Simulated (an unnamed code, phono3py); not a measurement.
# TePb (Fm-3m): thermal conductivity with phono3py, part 2 of 5

Aim: with force constants in hand, see how mesh, solver, isotopes and boundaries change the conductivity of TePb.

What experiment has found for this phase:
- thermal conductivity 2.4 W/m/K near room temperature (given in “Ultralow thermal conductivity from transverse acoustic phonon suppression in distorted crystalline \alpha-MgAgSb”, 2020, arxiv:2001.07070)
- thermal conductivity 2.4 W/m/K near room temperature (given in “Ultralow thermal conductivity from transverse acoustic phonon suppression in distorted crystalline α-MgAgSb”, 2020, pmc:7029039)

phono3py 4.10.0; DFT LDA, scalar-relativistic, plane waves, PAW; phono3py on the unnamed code's force constants.

So far, κ at 300 K (W/m/K): step 2 (relaxation-time solution) 3.81; step 4 (isotopes none) 3.84; step 5 (q-mesh of the transport sums 3×3×3) 1.05; step 6 (q-mesh of the transport sums 5×5×5) 2.12.

## 7. Another q-mesh, third order supercell 3×3×3, supercell 6×6×6 (run 3)

The q-mesh of the transport sums changes, with the same scattering terms.

phono3py.yaml reads:

```yaml
phono3py:
  version: "4.10.0"
  frequency_unit_conversion_factor: 15.633302
  symmetry_tolerance: 1.00000e-05

physical_unit:
  atomic_mass: "AMU"
  length: "angstrom"

space_group:
  type: "Fm-3m"
  number: 225
  Hall_symbol: "-F 4 2 3"

primitive_matrix:
- [  1.000000000000000,  0.000000000000000,  0.000000000000000 ]
- [  0.000000000000000,  1.000000000000000,  0.000000000000000 ]
- [  0.000000000000000,  0.000000000000000,  1.000000000000000 ]

supercell_matrix:
- [   3,   0,   0 ]
- [   0,   3,   0 ]
- [   0,   0,   3 ]

# [primitive_cell block left out]
unit_cell:
  lattice:
  - [     0.000000000000000,     3.189892505300000,     3.189892505300000 ] # a
  - [     3.189892505300000,     0.000000000000000,     3.189892505300000 ] # b
  - [     3.189892505300000,     3.189892505300000,     0.000000000000000 ] # c
  points:
  - symbol: Te # 1
    coordinates: [  0.500000000000000,  0.500000000000000,  0.500000000000000 ]
    mass: 127.600000
    reduced_to: 1
  - symbol: Pb # 2
    coordinates: [  0.000000000000000,  0.000000000000000,  0.000000000000000 ]
    mass: 207.200000
    reduced_to: 2

# [supercell block left out]
phonon_supercell_matrix:
- [   6,   0,   0 ]
- [   0,   6,   0 ]
- [   0,   0,   6 ]

# [phonon_primitive_cell block left out]
# [phonon_supercell block left out]
nac:
  born_effective_charge:
  - # 1 (Te)
    - [ -6.074779961624651,  0.000000000000000,  0.000000000000000 ]
    - [  0.000000000000000, -6.074779961624651,  0.000000000000000 ]
    - [  0.000000000000000,  0.000000000000000, -6.074779961624651 ]
  - # 2 (Pb)
    - [  6.074779961624651,  0.000000000000000,  0.000000000000000 ]
    - [  0.000000000000000,  6.074779961624651,  0.000000000000000 ]
    - [  0.000000000000000,  0.000000000000000,  6.074779961624651 ]
  dielectric_constant:
    - [ 33.078128008364942,  0.000000000000000,  0.000000000000000 ]
    - [  0.000000000000000, 33.078128008364935,  0.000000000000000 ]
    - [  0.000000000000000,  0.000000000000000, 33.078128008364949 ]
  unit_conversion_factor: 14.399645
```

Launch:

```sh
$ phono3py phono3py.yaml --mesh 9 9 9 --br --isotope --ts 100 300 600
```

Output:

```text
[banner, memory and clock lines left out]
Rust backend (phonors) using rayon (16 threads).
Running in phono3py.load mode.
Spglib version 2.8.0
----------------------------- General settings -----------------------------
Run mode: conductivity-RTA
HDF5 data compression filter: gzip
Crystal structure was read from "phono3py.yaml".
Supercell (dim): [3 3 3]
Phonon supercell (dim-fc2): [6 6 6]
Primitive matrix:
  [1. 0. 0.]
  [0. 1. 0.]
  [0. 0. 1.]
Spacegroup: Fm-3m (225)
Use -v option to watch primitive cell, unit cell, and supercell structures.
[...]
2.619   (  -0.000   -1.321  -10.972)   11.051
   3.031   (   0.000    1.790   -0.415)    1.838
=================== End of collection of collisions ===================
----------- Thermal conductivity (W/m-k) with tetrahedron method -----------
#  T(K)        xx         yy         zz         yz         xz         xy
  100.0      10.210     10.210     10.210     -0.000      0.000      0.000
  300.0       3.441      3.441      3.441     -0.000      0.000      0.000
  600.0       1.729      1.729      1.729     -0.000      0.000      0.000

Thermal conductivity related properties were written into
"kappa-m999.hdf5".
Summary of calculation was written in "phono3py.yaml".
```

The job ended after 3 s (16 threads of Arm Neoverse V2, shared host; peak memory 0.22 GiB).

W/m/K. Kappa, by row:

```tsv
T (K)	xx	yy	zz	yz	xz	xy
100	10.21	10.21	10.21	0	0	0
300	3.441	3.441	3.441	0	0	0
600	1.729	1.729	1.729	0	0	0
```

κ at 300 K goes from 3.81 in the base run to 3.44 W/(m K).

## 8. Another q-mesh, third order supercell 3×3×3, supercell 6×6×6 (run 4)

The q-mesh of the transport sums changes, with the same scattering terms.

phono3py.yaml is that of step 7.

Launch:

```sh
$ phono3py phono3py.yaml --mesh 11 11 11 --br --isotope --ts 100 300 600
```

Output:

```text
[banner, memory and clock lines left out]
Rust backend (phonors) using rayon (16 threads).
Running in phono3py.load mode.
Spglib version 2.8.0
----------------------------- General settings -----------------------------
Run mode: conductivity-RTA
HDF5 data compression filter: gzip
Crystal structure was read from "phono3py.yaml".
Supercell (dim): [3 3 3]
Phonon supercell (dim-fc2): [6 6 6]
Primitive matrix:
  [1. 0. 0.]
  [0. 1. 0.]
  [0. 0. 1.]
Spacegroup: Fm-3m (225)
Use -v option to watch primitive cell, unit cell, and supercell structures.
[...]
2.550   ( -10.272    2.701   -0.000)   10.621
   3.042   (  -1.451    0.170   -0.000)    1.461
=================== End of collection of collisions ===================
----------- Thermal conductivity (W/m-k) with tetrahedron method -----------
#  T(K)        xx         yy         zz         yz         xz         xy
  100.0      10.708     10.708     10.708     -0.000      0.000      0.000
  300.0       3.595      3.595      3.595     -0.000      0.000      0.000
  600.0       1.805      1.805      1.805     -0.000      0.000      0.000

Thermal conductivity related properties were written into
"kappa-m111111.hdf5".
Summary of calculation was written in "phono3py.yaml".
```

Elapsed: 4.4 s, on 16 threads; peak memory 0.22 GiB.

W/m/K. Kappa, by row:

```tsv
T (K)	xx	yy	zz	yz	xz	xy
100	10.71	10.71	10.71	0	0	0
300	3.595	3.595	3.595	0	0	0
600	1.805	1.805	1.805	0	0	0
```

κ at 300 K goes from 3.81 in the base run to 3.60 W/(m K).

## 9. Another q-mesh, third order supercell 3×3×3, supercell 6×6×6 (run 5)

The q-mesh of the transport sums changes, with the same scattering terms.

phono3py.yaml is that of step 8.

Launch:

```sh
$ phono3py phono3py.yaml --mesh 15 15 15 --br --isotope --ts 100 300 600
```

Output:

```text
[banner, memory and clock lines left out]
Rust backend (phonors) using rayon (16 threads).
Running in phono3py.load mode.
Spglib version 2.8.0
----------------------------- General settings -----------------------------
Run mode: conductivity-RTA
HDF5 data compression filter: gzip
Crystal structure was read from "phono3py.yaml".
Supercell (dim): [3 3 3]
Phonon supercell (dim-fc2): [6 6 6]
Primitive matrix:
  [1. 0. 0.]
  [0. 1. 0.]
  [0. 0. 1.]
Spacegroup: Fm-3m (225)
Use -v option to watch primitive cell, unit cell, and supercell structures.
[...]
2.520   (  -8.422    2.663   -0.000)    8.833
   3.038   (  -0.883    0.243   -0.000)    0.916
=================== End of collection of collisions ===================
----------- Thermal conductivity (W/m-k) with tetrahedron method -----------
#  T(K)        xx         yy         zz         yz         xz         xy
  100.0      11.224     11.224     11.224     -0.000      0.000      0.000
  300.0       3.749      3.749      3.749     -0.000      0.000      0.000
  600.0       1.880      1.880      1.880     -0.000      0.000      0.000

Thermal conductivity related properties were written into
"kappa-m151515.hdf5".
Summary of calculation was written in "phono3py.yaml".
```

Run time: 6.3 s. Hardware: 16 threads; peak memory 0.22 GiB.

W/m/K. Kappa, by row:

```tsv
T (K)	xx	yy	zz	yz	xz	xy
100	11.22	11.22	11.22	0	0	0
300	3.749	3.749	3.749	0	0	0
600	1.88	1.88	1.88	0	0	0
```

κ at 300 K goes from 3.81 in the base run to 3.75 W/(m K).

## 10. Another q-mesh, third order supercell 3×3×3, supercell 6×6×6 (run 6)

The q-mesh of the transport sums changes, with the same scattering terms.

phono3py.yaml is that of step 9.

Launch:

```sh
$ phono3py phono3py.yaml --mesh 19 19 19 --br --isotope --ts 100 300 600
```

Output:

```text
[banner, memory and clock lines left out]
Rust backend (phonors) using rayon (16 threads).
Running in phono3py.load mode.
Spglib version 2.8.0
----------------------------- General settings -----------------------------
Run mode: conductivity-RTA
HDF5 data compression filter: gzip
Crystal structure was read from "phono3py.yaml".
Supercell (dim): [3 3 3]
Phonon supercell (dim-fc2): [6 6 6]
Primitive matrix:
  [1. 0. 0.]
  [0. 1. 0.]
  [0. 0. 1.]
Spacegroup: Fm-3m (225)
Use -v option to watch primitive cell, unit cell, and supercell structures.
[...]
2.506   (  -6.987    2.645   -0.000)    7.471
   3.036   (  -0.611    0.254   -0.000)    0.662
=================== End of collection of collisions ===================
----------- Thermal conductivity (W/m-k) with tetrahedron method -----------
#  T(K)        xx         yy         zz         yz         xz         xy
  100.0      11.567     11.567     11.567     -0.000      0.000      0.000
  300.0       3.855      3.855      3.855     -0.000      0.000      0.000
  600.0       1.933      1.933      1.933     -0.000      0.000      0.000

Thermal conductivity related properties were written into
"kappa-m191919.hdf5".
Summary of calculation was written in "phono3py.yaml".
```

Run time: 18 s. Hardware: 16 threads; peak memory 0.22 GiB.

κ at 300 K goes from 3.81 in the base run to 3.85 W/(m K).

## 11. Another q-mesh, third order supercell 3×3×3, supercell 6×6×6 (run 7)

The q-mesh of the transport sums changes, with the same scattering terms.

phono3py.yaml is that of step 10.

Launch:

```sh
$ phono3py phono3py.yaml --mesh 25 25 25 --br --isotope --ts 100 300 600
```

Output:

```text
[banner, memory and clock lines left out]
Rust backend (phonors) using rayon (16 threads).
Running in phono3py.load mode.
Spglib version 2.8.0
----------------------------- General settings -----------------------------
Run mode: conductivity-RTA
HDF5 data compression filter: gzip
Crystal structure was read from "phono3py.yaml".
Supercell (dim): [3 3 3]
Phonon supercell (dim-fc2): [6 6 6]
Primitive matrix:
  [1. 0. 0.]
  [0. 1. 0.]
  [0. 0. 1.]
Spacegroup: Fm-3m (225)
Use -v option to watch primitive cell, unit cell, and supercell structures.
[...]
2.511   (   0.000   -2.280   -5.396)    5.858
   3.035   (   0.000    0.518   -0.129)    0.534
=================== End of collection of collisions ===================
----------- Thermal conductivity (W/m-k) with tetrahedron method -----------
#  T(K)        xx         yy         zz         yz         xz         xy
  100.0      11.903     11.903     11.903     -0.000      0.000      0.000
  300.0       3.961      3.961      3.961     -0.000      0.000      0.000
  600.0       1.986      1.986      1.986     -0.000      0.000      0.000

Thermal conductivity related properties were written into
"kappa-m252525.hdf5".
Summary of calculation was written in "phono3py.yaml".
```

The job ended after 63 s (16 threads; peak memory 0.22 GiB).

W/m/K. Kappa, by row:

```tsv
T (K)	xx	yy	zz	yz	xz	xy
100	11.9	11.9	11.9	0	0	0
300	3.961	3.961	3.961	0	0	0
600	1.986	1.986	1.986	0	0	0
```

κ at 300 K goes from 3.81 in the base run to 3.96 W/(m K).

## 12. Another q-mesh, third order supercell 3×3×3, supercell 6×6×6 (run 8)

The q-mesh of the transport sums changes, with the same scattering terms.

phono3py.yaml is that of step 11.

Launch:

```sh
$ phono3py phono3py.yaml --mesh 31 31 31 --br --isotope --ts 100 300 600
```

Output:

```text
[banner, memory and clock lines left out]
Rust backend (phonors) using rayon (16 threads).
Running in phono3py.load mode.
Spglib version 2.8.0
----------------------------- General settings -----------------------------
Run mode: conductivity-RTA
HDF5 data compression filter: gzip
Crystal structure was read from "phono3py.yaml".
Supercell (dim): [3 3 3]
Phonon supercell (dim-fc2): [6 6 6]
Primitive matrix:
  [1. 0. 0.]
  [0. 1. 0.]
  [0. 0. 1.]
Spacegroup: Fm-3m (225)
Use -v option to watch primitive cell, unit cell, and supercell structures.
[...]
2.491   (  -4.507    2.620   -0.000)    5.213
   3.035   (  -0.299    0.215   -0.000)    0.368
=================== End of collection of collisions ===================
----------- Thermal conductivity (W/m-k) with tetrahedron method -----------
#  T(K)        xx         yy         zz         yz         xz         xy
  100.0      12.053     12.053     12.053     -0.000      0.000      0.000
  300.0       4.007      4.007      4.007     -0.000      0.000      0.000
  600.0       2.009      2.009      2.009     -0.000      0.000      0.000

Thermal conductivity related properties were written into
"kappa-m313131.hdf5".
Summary of calculation was written in "phono3py.yaml".
```

The job ended after 3.7 min (16 threads; peak memory 0.22 GiB).

κ at 300 K goes from 3.81 in the base run to 4.01 W/(m K).

## 13. Mesh convergence

This step: DFT LDA, scalar-relativistic, plane waves, PAW (phono3py 4.10.0).

Series, by row:

```tsv
mesh points along each axis	kappa at 100 K (W/m/K)	kappa at 300 K (W/m/K)	kappa at 600 K (W/m/K)	seconds
3	3.021	1.048	0.5262	2.82
5	6.277	2.123	1.066	2.83
9	10.21	3.441	1.729	3.02
11	10.71	3.595	1.805	4.41
15	11.22	3.749	1.88	6.27
19	11.57	3.855	1.933	18.06
25	11.9	3.961	1.986	63.14
31	12.05	4.007	2.009	221.8
```

## 14. Boundary scattering, third order supercell 3×3×3, supercell 6×6×6

A boundary term v/L is added to each rate, a simple model of grains or a thin sample.

This step: DFT LDA, scalar-relativistic, plane waves, PAW; phono3py on the unnamed code's force constants (phono3py 4.10.0).

phono3py.yaml is that of step 12.

Launch:

```sh
$ phono3py phono3py.yaml --mesh 17 17 17 --br --isotope --boundary-mfp 0.3 --ts 100 150 200 300 400 500 600 800
```

Output:

```text
[banner, memory and clock lines left out]
Rust backend (phonors) using rayon (16 threads).
Running in phono3py.load mode.
Spglib version 2.8.0
----------------------------- General settings -----------------------------
Run mode: conductivity-RTA
HDF5 data compression filter: gzip
Crystal structure was read from "phono3py.yaml".
Supercell (dim): [3 3 3]
Phonon supercell (dim-fc2): [6 6 6]
Primitive matrix:
  [1. 0. 0.]
  [0. 1. 0.]
  [0. 0. 1.]
Spacegroup: Fm-3m (225)
Use -v option to watch primitive cell, unit cell, and supercell structures.
NAC parameters were read from "phono3py.yaml".
fc3 was read from "fc3.hdf5".
fc2 was read from "fc2.hdf5".
----------------------------- Force constants ------------------------------
Max drift of fc3: -0.00000000 (yyz) -0.00000000 (yyz) -0.00000000 (yzy)
Max drift of fc2: -0.00000000 (zz) -0.00000000 (zz)
--------------------------- Calculation settings ---------------------------
Non-analytical term correction (NAC): True
NAC unit conversion factor:  14.39964
BZ integration: Tetrahedron-method
Temperature:  100.0  150.0  200.0  300.0  400.0 ... 800.0
Cutoff frequency: 0.01
Mesh sampling: [ 17 17 17 ]
Generating grid system ... [ 17 17 17 ]
fc3-r2q-transformation over three atoms: True
--------------------------- Phonon calculations ----------------------------
  PRB 50, 13035(R) (1994), PRB 55, 10355 (1997)
  G-cutoff distance: 1.03, Number of G-points: 307, Lambda: 0.62
Running harmonic phonon calculations...
-------------------- Lattice thermal conductivity (RTA) --------------------
Running heat capacity calculations...
Running velocity calculations...
Running isotope scattering calculations with tetrahedron method...
======================= Grid point 0 (1/165) =======================
q-point: ( 0.00  0.00  0.00)
Boundary mean free path (micrometer): 0.30000
Mass variance parameters: 2.84e-04 1.94e-05
Number of triplets: 165
Frequency     group velocity (x, y, z)     |gv|
   0.000   (   0.000    0.000    0.000)    0.000
   0.000   (   0.000    0.000    0.000)    0.000
   0.000   (   0.000    0.000    0.000)    0.000
   1.015   (   0.000    0.000    0.000)    0.000
   1.015   (   0.000    0.000    0.000)    0.000
   1.015   (   0.000    0.000    0.000)    0.000
======================= Grid point 1 (2/165) =======================
q-point: ( 0.06  0.00  0.00)
Boundary mean free path (micrometer): 0.30000
Mass variance parameters: 2.84e-04 1.94e-05
Number of triplets: 489
Frequency     group velocity (x, y, z)     |gv|
   0.348   ( -11.448   11.448   11.448)   19.828
   0.348   ( -11.448   11.448   11.448)   19.828
   0.463   ( -16.221   16.221   16.221)   28.095
   1.417   ( -23.640   23.640   23.640)   40.946
   1.417   ( -23.640   23.640   23.640)   40.946
   3.311   (  -3.279    3.279    3.279)    5.679
[162 grid points left out]
======================= Grid point 1322 (165/165) =======================
q-point: ( 0.71  0.47  0.24)
Boundary mean free path (micrometer): 0.30000
Mass variance parameters: 2.84e-04 1.94e-05
Number of triplets: 1305
Frequency     group velocity (x, y, z)     |gv|
   0.998   (  -0.000    3.731   -0.431)    3.756
   1.053   (   0.000   -2.088   -6.561)    6.886
   2.017   (  -0.000    3.990   -0.600)    4.035
   2.466   (  -0.000    2.748    1.622)    3.191
   2.534   (   0.000   -2.071   -7.471)    7.753
   3.034   (   0.000    0.835   -0.155)    0.849
=================== End of collection of collisions ===================
----------- Thermal conductivity (W/m-k) with tetrahedron method -----------
#  T(K)        xx         yy         zz         yz         xz         xy
  100.0       9.626      9.626      9.626     -0.000      0.000      0.000
  150.0       6.746      6.746      6.746     -0.000      0.000      0.000
  200.0       5.197      5.197      5.197     -0.000      0.000      0.000
  300.0       3.565      3.565      3.565     -0.000      0.000      0.000
  400.0       2.716      2.716      2.716     -0.000      0.000      0.000
  500.0       2.194      2.194      2.194     -0.000      0.000      0.000
  600.0       1.841      1.841      1.841     -0.000      0.000      0.000
  800.0       1.393      1.393      1.393     -0.000      0.000      0.000

Thermal conductivity related properties were written into
"kappa-m171717.hdf5".
Summary of calculation was written in "phono3py.yaml".
```

It took 10 s on 16 threads; peak memory 0.22 GiB; 96 s of CPU time.

Numbers from this step:

```yaml
kappa_at_300_k: 3.565 W/m/K
kappa_xx_yy_zz_at_300_k: 3.565, 3.565, 3.565 W/m/K
```

W/m/K. Kappa, by row:

```tsv
T (K)	xx	yy	zz	yz	xz	xy
100	9.626	9.626	9.626	0	0	0
150	6.746	6.746	6.746	0	0	0
200	5.197	5.197	5.197	0	0	0
300	3.565	3.565	3.565	0	0	0
400	2.716	2.716	2.716	0	0	0
500	2.194	2.194	2.194	0	0	0
600	1.841	1.841	1.841	0	0	0
800	1.393	1.393	1.393	0	0	0
```

κ at 300 K goes from 3.81 in the base run to 3.56 W/(m K).

## 15. Boundary scattering, third order supercell 3×3×3, supercell 6×6×6 (run 2)

A boundary term v/L is added to each rate, a simple model of grains or a thin sample.

phono3py.yaml is that of step 14.

Launch:

```sh
$ phono3py phono3py.yaml --mesh 17 17 17 --br --isotope --boundary-mfp 1 --ts 100 150 200 300 400 500 600 800
```

Output:

```text
[banner, memory and clock lines left out]
Rust backend (phonors) using rayon (16 threads).
Running in phono3py.load mode.
Spglib version 2.8.0
----------------------------- General settings -----------------------------
Run mode: conductivity-RTA
HDF5 data compression filter: gzip
Crystal structure was read from "phono3py.yaml".
Supercell (dim): [3 3 3]
Phonon supercell (dim-fc2): [6 6 6]
Primitive matrix:
  [1. 0. 0.]
  [0. 1. 0.]
  [0. 0. 1.]
Spacegroup: Fm-3m (225)
Use -v option to watch primitive cell, unit cell, and supercell structures.
[...]
----------- Thermal conductivity (W/m-k) with tetrahedron method -----------
#  T(K)        xx         yy         zz         yz         xz         xy
  100.0      10.671     10.671     10.671     -0.000      0.000      0.000
  150.0       7.257      7.257      7.257     -0.000      0.000      0.000
  200.0       5.506      5.506      5.506     -0.000      0.000      0.000
[...]
600.0       1.886      1.886      1.886     -0.000      0.000      0.000
  800.0       1.420      1.420      1.420     -0.000      0.000      0.000

Thermal conductivity related properties were written into
"kappa-m171717.hdf5".
Summary of calculation was written in "phono3py.yaml".
```

Run time: 10 s. Hardware: 16 threads; peak memory 0.22 GiB.

This step gave:

```
κ at 300 K            : 3.719 W/m/K
κ xx, yy, zz at 300 K : 3.719, 3.719, 3.719 W/m/K
```

W/m/K. Kappa, by row:

```tsv
T (K)	xx	yy	zz	yz	xz	xy
100	10.67	10.67	10.67	0	0	0
150	7.257	7.257	7.257	0	0	0
200	5.506	5.506	5.506	0	0	0
300	3.719	3.719	3.719	0	0	0
400	2.809	2.809	2.809	0	0	0
500	2.257	2.257	2.257	0	0	0
600	1.886	1.886	1.886	0	0	0
800	1.42	1.42	1.42	0	0	0
```

κ at 300 K goes from 3.81 in the base run to 3.72 W/(m K).

(Continued in part 3 of 5.)

[Logs are printed without paths, hosts, clocks, repeated set-up lines and the standing remarks that a program may print on its own settings, such as how far it seeks lower states.]

[Hosts, paths, dates, database ids (printed as entryN), source tags and the programs' standing remarks are cut or masked in the printed files.]

[A step with changed settings may run another functional than the one named; its input shows which.]
